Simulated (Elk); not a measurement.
# CsI (Pm-3m): optical spectra by all-electron TDDFT kernels and BSE, part 2 of 2

Wanted: ε₂ and ε(0) of CsI (Pm-3m) at five levels, with cost.

Elk 11.2.3 (patched build); PBE with a scissors shift, linear response and BSE, all-electron APW+lo. Known limits of the many-body steps: not at the basis limit; coarse k mesh; bindings not settled in the k mesh.

So far. Step 7 (Bootstrap kernel): ε(0) = 3.44, tallest peak 8.75 at 5.70 eV. Step 8 (Adiabatic LDA kernel): ε(0) = 3.14, tallest peak 5.48 at 6.65 eV.

## (10) BSE

Level of this step: Bethe-Salpeter equation on PBE with a scissors shift, all-electron APW+lo (Elk).

Light makes an electron and a hole together. The Bethe-Salpeter equation adds their screened attraction and their exchange, in a window of bands around the gap.

File elk.in:

```
tasks
  185
  186
  187

xctype
  20

rgkmax
  8.5

gmaxvr
  18.0

lmaxapw
  10

lmaxo
  8

nxlo
  2

lorbcnd
  .true.

autolinengy
  .true.

tshift
  .false.

ngridk
  2 2 2

vkloff
  0.05 0.15 0.25

nempty
  10

swidth
  0.00551

scissor
  0.04895

gmaxrf
  2.5

wplot
  286 100 0
  0.0 0.5259

optcomp
  1 1
  2 2
  3 3

nvbse
  3

ncbse
  3

sppath
  './'

avec
  8.6298122933 0.0000000000 0.0000000000
  0.0000000000 8.6298122933 0.0000000000
  0.0000000000 0.0000000000 8.6298122933

atoms
  2
  'Cs.in'
  1
  0.0000000000 0.0000000000 0.0000000000
  'I.in'
  1
  0.5000000000 0.5000000000 0.5000000000
```

Command:

```sh
$ OMP_NUM_THREADS=8 elk > log
```

Numbers of over 12 decimals in the logs are rounded to 6 here.

Log:

```text
┌─────────────────────────────────┐
│ Elk code version 11.2.3 started │
└─────────────────────────────────┘

Info(readinput): the functional depends on the density's gradient
 muffin-tin radial points multiplied by    2.00000
 (not where nrmtscf is given)

┌────────────────────┐
│ Current task : 185 │
└────────────────────┘

Info(writehmlbse): setting up BSE Hamiltonian matrix
Info(hmlxbse): 1 of 8 k-points
Info(hmlxbse): 8 of 8 k-points
[... further progress lines ...]

Info(writehmlbse): BSE Hamiltonian matrix written to HMLBSE.OUT

┌────────────────────┐
│ Current task : 186 │
└────────────────────┘
Info(writeevbse): diagonalising the BSE Hamiltonian matrix

Info(writeevbse):
 BSE eigenvectors and eigenvalues written to EVBSE.OUT
 BSE eigenvalues written to EIGVAL_BSE.OUT

┌────────────────────┐
│ Current task : 187 │
└────────────────────┘

Info(dielectric_bse):
 dielectric tensor written to EPSILON_BSE_ij.OUT
 for components
  i = 1, j = 1
  i = 2, j = 2
  i = 3, j = 3

┌──────────────────┐
│ Elk code stopped │
└──────────────────┘
```

Run time: 1.9 s. Hardware: 8 threads of Arm Neoverse V2, shared host; peak memory 0.27 GiB.

ε(0) = 2.71, tallest peak 8.84 at 4.40 eV; lowest state 4.367 eV.

The ε₂, BSE has structure finer than the step of the table below, so its rows give means over 0.25 eV, whole bins alone (the curve runs from 0 to 14.3 eV). Peaks (eV: height): 4.403: 8.84, 5.654: 6.59, 7.255: 2.56.

Broadening 0.15 eV; scissors 1.33 eV from TB09; shifted mesh; transition window only; mean of xx, yy and zz. Limits: finite bands, cutoff and mesh; coarse k mesh; exciton not shown settled in the k mesh. ε₂, BSE against photon energy; means over each step:

```
photon energy (eV)  ε₂, BSE
              0.25  0.00495
              0.50   0.0101
              0.75   0.0155
              1.00   0.0215
              1.25   0.0282
              1.50   0.0361
              1.75   0.0456
              2.00   0.0574
              2.25   0.0726
              2.50   0.0929
              2.75    0.121
              3.00    0.164
              3.25    0.232
              3.50    0.356
              3.75    0.626
              4.00     1.45
              4.25     5.20
              4.50     7.58
              4.75     4.30
              5.00     3.21
              5.25     3.86
              5.50     5.17
              5.75     5.50
              6.00     2.70
              6.25     2.06
              6.50     2.18
              6.75     1.45
              7.00     1.44
              7.25     2.35
              7.50     1.64
              7.75    0.978
              8.00    0.909
              8.25     1.00
              8.50    0.476
              8.75    0.193
              9.00    0.117
              9.25   0.0837
              9.50   0.0648
              9.75   0.0524
             10.00   0.0437
             10.25   0.0372
             10.50   0.0321
             10.75   0.0281
             11.00   0.0248
             11.25   0.0220
             11.50   0.0197
             11.75   0.0178
             12.00   0.0161
             12.25   0.0147
             12.50   0.0134
             12.75   0.0123
             13.00   0.0113
             13.25   0.0105
             13.50  0.00967
             13.75  0.00898
             14.00  0.00835
```

## (11) BSE, triplet (no exchange term)

Changes to elk.in since step 10:

```diff
@@ -65,2 +65,5 @@
 
+hxbse
+  .false.
+
 sppath
```

Command:

```sh
$ OMP_NUM_THREADS=8 elk > log
```

Log:

```text
┌─────────────────────────────────┐
│ Elk code version 11.2.3 started │
└─────────────────────────────────┘

Info(readinput): the functional depends on the density's gradient
 muffin-tin radial points multiplied by    2.00000
 (not where nrmtscf is given)

┌────────────────────┐
│ Current task : 185 │
└────────────────────┘

Info(writehmlbse): setting up BSE Hamiltonian matrix
Info(hmldbse): 1 of 8 k-points
Info(hmldbse): 7 of 8 k-points
[... further progress lines ...]

Info(writehmlbse): BSE Hamiltonian matrix written to HMLBSE.OUT

┌────────────────────┐
│ Current task : 186 │
└────────────────────┘
Info(writeevbse): diagonalising the BSE Hamiltonian matrix

Info(writeevbse):
 BSE eigenvectors and eigenvalues written to EVBSE.OUT
 BSE eigenvalues written to EIGVAL_BSE.OUT

┌────────────────────┐
│ Current task : 187 │
└────────────────────┘

Info(dielectric_bse):
 dielectric tensor written to EPSILON_BSE_ij.OUT
 for components
  i = 1, j = 1
  i = 2, j = 2
  i = 3, j = 3

┌──────────────────┐
│ Elk code stopped │
└──────────────────┘
```

It took 1.8 s on 8 threads; peak memory 0.26 GiB.

The lowest triplet lies at 4.199 eV; without spin-orbit coupling triplets are dark, so no spectrum is read.

## (12) BSE, no direct term

Changes to elk.in since step 11:

```diff
@@ -65,3 +65,3 @@
 
-hxbse
+hdbse
   .false.
```

Command:

```sh
$ OMP_NUM_THREADS=8 elk > log
```

Log:

```text
┌─────────────────────────────────┐
│ Elk code version 11.2.3 started │
└─────────────────────────────────┘

Info(readinput): the functional depends on the density's gradient
 muffin-tin radial points multiplied by    2.00000
 (not where nrmtscf is given)

┌────────────────────┐
│ Current task : 185 │
└────────────────────┘

Info(writehmlbse): setting up BSE Hamiltonian matrix
Info(hmlxbse): 1 of 8 k-points
Info(hmlxbse): 6 of 8 k-points
[... further progress lines ...]

Info(writehmlbse): BSE Hamiltonian matrix written to HMLBSE.OUT

┌────────────────────┐
│ Current task : 186 │
└────────────────────┘
Info(writeevbse): diagonalising the BSE Hamiltonian matrix

Info(writeevbse):
 BSE eigenvectors and eigenvalues written to EVBSE.OUT
 BSE eigenvalues written to EIGVAL_BSE.OUT

┌────────────────────┐
│ Current task : 187 │
└────────────────────┘

Info(dielectric_bse):
 dielectric tensor written to EPSILON_BSE_ij.OUT
 for components
  i = 1, j = 1
  i = 2, j = 2
  i = 3, j = 3

┌──────────────────┐
│ Elk code stopped │
└──────────────────┘
```

Elapsed: 1.4 s, on 8 threads; peak memory 0.26 GiB; 8.2 s of CPU time.

ε(0) = 2.23, tallest peak 5.80 at 7.71 eV; lowest state 5.823 eV.

## (13) BSE, fewer transitions

Changes to elk.in since step 12:

```diff
@@ -60,9 +60,6 @@
 nvbse
-  3
+  2
 
 ncbse
-  3
-
-hdbse
-  .false.
+  2
```

Command:

```sh
$ OMP_NUM_THREADS=8 elk > log
```

Log:

```text
┌─────────────────────────────────┐
│ Elk code version 11.2.3 started │
└─────────────────────────────────┘

Info(readinput): the functional depends on the density's gradient
 muffin-tin radial points multiplied by    2.00000
 (not where nrmtscf is given)

┌────────────────────┐
│ Current task : 185 │
└────────────────────┘

Info(writehmlbse): setting up BSE Hamiltonian matrix
Info(hmlxbse): 1 of 8 k-points
Info(hmlxbse): 8 of 8 k-points
[... further progress lines ...]

Info(writehmlbse): BSE Hamiltonian matrix written to HMLBSE.OUT

┌────────────────────┐
│ Current task : 186 │
└────────────────────┘
Info(writeevbse): diagonalising the BSE Hamiltonian matrix

Info(writeevbse):
 BSE eigenvectors and eigenvalues written to EVBSE.OUT
 BSE eigenvalues written to EIGVAL_BSE.OUT

┌────────────────────┐
│ Current task : 187 │
└────────────────────┘

Info(dielectric_bse):
 dielectric tensor written to EPSILON_BSE_ij.OUT
 for components
  i = 1, j = 1
  i = 2, j = 2
  i = 3, j = 3

┌──────────────────┐
│ Elk code stopped │
└──────────────────┘
```

The job ended after 1.7 s (8 threads; peak memory 0.27 GiB; 10 s of CPU time).

ε(0) = 2.21, tallest peak 8.15 at 4.45 eV; lowest state 4.391 eV.

## (14) BSE, beyond Tamm-Dancoff

Changes to elk.in since step 13:

```diff
@@ -60,6 +60,9 @@
 nvbse
-  2
+  3
 
 ncbse
-  2
+  3
+
+bsefull
+  .true.
```

Command:

```sh
$ OMP_NUM_THREADS=8 elk > log
```

Log:

```text
┌─────────────────────────────────┐
│ Elk code version 11.2.3 started │
└─────────────────────────────────┘

Info(readinput): the functional depends on the density's gradient
 muffin-tin radial points multiplied by    2.00000
 (not where nrmtscf is given)

┌────────────────────┐
│ Current task : 185 │
└────────────────────┘

Info(writehmlbse): setting up BSE Hamiltonian matrix
Info(hmlxbse): 1 of 8 k-points
Info(hmlxbse): 7 of 8 k-points
[... further progress lines ...]

Info(writehmlbse): BSE Hamiltonian matrix written to HMLBSE.OUT

┌────────────────────┐
│ Current task : 186 │
└────────────────────┘
Info(writeevbse): diagonalising the BSE Hamiltonian matrix

Info(writeevbse):
 BSE eigenvectors and eigenvalues written to EVBSE.OUT
 BSE eigenvalues written to EIGVAL_BSE.OUT

┌────────────────────┐
│ Current task : 187 │
└────────────────────┘

Info(dielectric_bse):
 dielectric tensor written to EPSILON_BSE_ij.OUT
 for components
  i = 1, j = 1
  i = 2, j = 2
  i = 3, j = 3

┌──────────────────┐
│ Elk code stopped │
└──────────────────┘
```

Elapsed: 2.2 s, on 8 threads; peak memory 0.27 GiB.

ε(0) = 2.71, tallest peak 8.91 at 4.40 eV; lowest state 4.365 eV.

## (15) BSE, no conduction bands

Changes to elk.in since step 14:

```diff
@@ -63,6 +63,3 @@
 ncbse
-  3
-
-bsefull
-  .true.
+  0
```

Command:

```sh
$ OMP_NUM_THREADS=8 elk > log
```

Log:

```text
┌─────────────────────────────────┐
│ Elk code version 11.2.3 started │
└─────────────────────────────────┘

Info(readinput): the functional depends on the density's gradient
 muffin-tin radial points multiplied by    2.00000
 (not where nrmtscf is given)

┌────────────────────┐
│ Current task : 185 │
└────────────────────┘

Error(genidxbse): invalid number of valence or conduction transition states : 3 0
```

Wall time 0.61 s (8 threads); peak memory 0.17 GiB.

The run stopped with an error after 0.61 s.

The program's words: Error(genidxbse): invalid number of valence or conduction transition states : 3 0

The fault put into this input: no conduction bands.

## (16) The spectra together

All on the shifted 2×2×2 mesh, broadened by 0.15 eV. Times are wall times on 8 threads of Arm Neoverse V2, shared host, good to a factor of about two. BSE times leave out the screening step.

```csv
level,ε(0),tallest peak (eV),height,lowest state (eV),binding (eV),time
independent particles,3.48,6.65,7.67,-,-,1.1 s
RPA with local fields,2.98,6.70,5.07,-,-,1.4 s
bootstrap kernel,3.44,5.70,8.75,-,-,1.8 s
adiabatic LDA kernel,3.14,6.65,5.48,-,-,5.4 s
BSE,2.71,4.40,8.84,4.367,1.410,1.9 s
"BSE, triplet (no exchange term)",-,-,-,4.199,1.578,1.8 s
"BSE, no direct term",2.23,7.71,5.80,5.823,-0.046,1.4 s
"BSE, fewer transitions",2.21,4.45,8.15,4.391,1.387,1.7 s
"BSE, beyond Tamm-Dancoff",2.71,4.40,8.91,4.365,1.413,2.2 s
```

## (17) Results

```yaml
pbe_gap: 3.89 eV
tb09_gap: 5.24 eV (loop not fully converged; the shift rests on it)
lowest_exciton_bse: 4.37 eV (not settled in the k mesh)
kernel_nearest_to_bse: bootstrap kernel
```

**Reading.** Judged by the weight under ε₂ up to 1 eV above the direct gap, bootstrap kernel comes nearest to BSE (76 % of it); the others hold 55 % (independent particles), 43 % (adiabatic LDA kernel) and 37 % (RPA with local fields). BSE puts the lowest exciton at 4.37 eV, 1.41 eV under the least direct gap on this mesh; one mesh cell's Coulomb term is 1.50 eV, so the binding is not shown settled. Local fields lower ε(0) from 3.48 to 2.98. BSE gives 2.71 from its narrow window of bands, against 2.23 without the direct term. The variant «triplet (no exchange term)» moves the lowest state by −0.168 eV. The variant «no direct term» moves the lowest state by +1.455 eV. The variant «fewer transitions» moves the lowest state by +0.023 eV. The variant «beyond Tamm-Dancoff» moves the lowest state by −0.003 eV. The mesh is coarse, so peak shapes are jagged and only trends between levels carry over. The shifted mesh breaks the symmetry, so axes that should agree can differ.

[Paths, hosts, dates, memory and timing lines, banners, echoed tables and standing remarks are left out of the program output.]

[Logs are printed without paths, hosts, clocks, repeated set-up lines and the standing remarks that a program may print on its own settings, such as how far it seeks lower states.]

[Runs of the session that timed out or met a known fault of the program may be left out.]

[Hosts, paths, dates, database ids (printed as entryN), source tags and the programs' standing remarks are cut or masked in the printed files.]
